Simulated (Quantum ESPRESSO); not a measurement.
Consider Dy3AlC (Pm-3m).

```cif
data_structure
_symmetry_space_group_name_H-M 'P 1'
_symmetry_Int_Tables_number 1
_cell_length_a 4.8703
_cell_length_b 4.8703
_cell_length_c 4.8703
_cell_angle_alpha 90.000
_cell_angle_beta 90.000
_cell_angle_gamma 90.000
_cell_volume 115.52
loop_
_atom_site_label
_atom_site_type_symbol
_atom_site_fract_x
_atom_site_fract_y
_atom_site_fract_z
_atom_site_occupancy
Dy1 Dy 0.50000 0.50000 0.00000 1
Dy2 Dy 0.50000 0.00000 0.50000 1
Dy3 Dy 0.00000 0.50000 0.50000 1
Al4 Al 0.00000 0.00000 0.00000 1
C5 C 0.50000 0.50000 0.50000 1
```

Absorber: atom 4, with 12 Dy at 3.44 Å (cuboctahedral, site symmetry m-3m). Method: Quantum ESPRESSO XSpectra, LDA, excited-electron core hole (neutral cell), 10-atom cell with 6.9 Å between holes, 6×6×6 k points, dipole transitions, Lorentzian half width 0.3 eV up to 4 eV, rising linearly to 2.5 eV at 25 eV, without spin-orbit coupling.

Question: Where do the maxima of the Al L₃ edge fall?

Main maxima up to 24 eV above the zero (height): 1.7 eV (1.76), 3.5 eV (2.13) and 5.9 eV (1.75). At an L edge the dipole rule allows s and d final states: the first features are the absorber's empty s states, and d weight takes over some eV higher. The total-energy difference is 72.60 eV. Two terms are added: -0.74 eV, since the hole is spin-paired here and a spin-polarised one costs that much less in the free atom (computed apart); −0.15 eV, a third of the tabulated L₂–L₃ splitting, since the scalar-relativistic hole is their mean. The photon energy is then 71.71 eV. The tabulated edge of the element is 72.5 eV. The functional leaves an error of a few eV in such absolute values.

The Al L₃ spectrum (energy from the energy zero of the input (xe0, at the border of filled and empty states); intensity scaled to a mean of 1 over the first 20 eV; the points at xe0, where the cut of filled states can leave a spike, are interpolated):

```
E (eV)  intensity
  -2.0       0.05
  -1.4       0.07
  -0.8       0.11
  -0.2       0.25
   0.4       0.62
   1.0       0.92
   1.6       1.62
   2.2       1.19
   2.8       1.29
   3.4       2.11
   4.0       2.04
   4.6       1.55
   5.2       1.73
   5.8       1.74
   6.4       1.61
   7.0       1.43
   7.6       1.21
   8.2       1.14
   8.8       1.10
   9.4       1.00
  10.0       0.92
  10.6       0.86
  11.2       0.79
  11.8       0.72
  12.4       0.67
  13.0       0.65
  13.6       0.62
  14.2       0.60
  14.8       0.59
  15.4       0.59
  16.0       0.59
  16.6       0.59
  17.2       0.57
  17.8       0.55
  18.4       0.54
  19.0       0.53
  19.6       0.53
  20.2       0.53
  20.8       0.53
  21.4       0.54
  22.0       0.53
  22.6       0.52
  23.2       0.52
  23.8       0.51
  24.4       0.51
  25.0       0.50
  25.6       0.50
  26.2       0.49
  26.8       0.48
  27.4       0.47
  28.0       0.46
  28.6       0.45
  29.2       0.44
  29.8       0.43
  30.4       0.42
  31.0       0.41
  31.6       0.40
```

Only the L₃ part is meant: spin–orbit coupling of the core level isn't computed and the L₂ copy isn't added. The run has no spin polarisation, although Dy can carry a moment. Lanthanide 4f electrons are frozen in the core. Lifetime broadening is put in by hand, and intensities beyond about 20 eV depend on it and on the partial waves; weight that the partial waves miss at high energy is lost. The structure is a computed Materials Project entry and may be a hypothetical form.

What the underlying runs cost (LDA, Dy3AlC, cutoff 40 Ry), on shared hosts:

| program | run | atoms | k-mesh | core hole | hardware | wall time |
| --- | --- | --- | --- | --- | --- | --- |
| Quantum ESPRESSO's pw.x | SCF | 5 | 6×6×6 | – | 4 MPI ranks of AMD EPYC 9R45 (Zen 5) | 9.4 s |
| Quantum ESPRESSO's pw.x | SCF | 10 | 5×5×5 | XCH | 4 MPI ranks of AMD EPYC 9R45 (Zen 5) | 22 s |
| Quantum ESPRESSO's xspectra.x | a stored spectrum broadened anew | 10 | 6×6×6 | XCH | 1 thread of AMD EPYC 9R45 (Zen 5) | 7.2 s |

Each time is that of one step. Some steps read the files of earlier runs, which need not all be listed here.

[Banner, clock and machine lines of the logs are left out without a mark of their own.]

[Logs are printed without paths, hosts, clocks, repeated set-up lines and the standing remarks that a program may print on its own settings, such as how far it seeks lower states.]

[Hosts, paths, dates, database ids (printed as entryN), source tags and the programs' standing remarks are cut or masked in the printed files.]

[Lists of maxima count a maximum above −3 eV only where it reaches 4 % of the highest in the window and stands out from its surroundings by 2 % of it (1.5 % where it reaches 55 %); shoulders and weaker maxima are passed over, and of the rest the first, up to two pre-edge ones and the few strongest are named.]

[This study's Quantum ESPRESSO runs used version 7.5.]
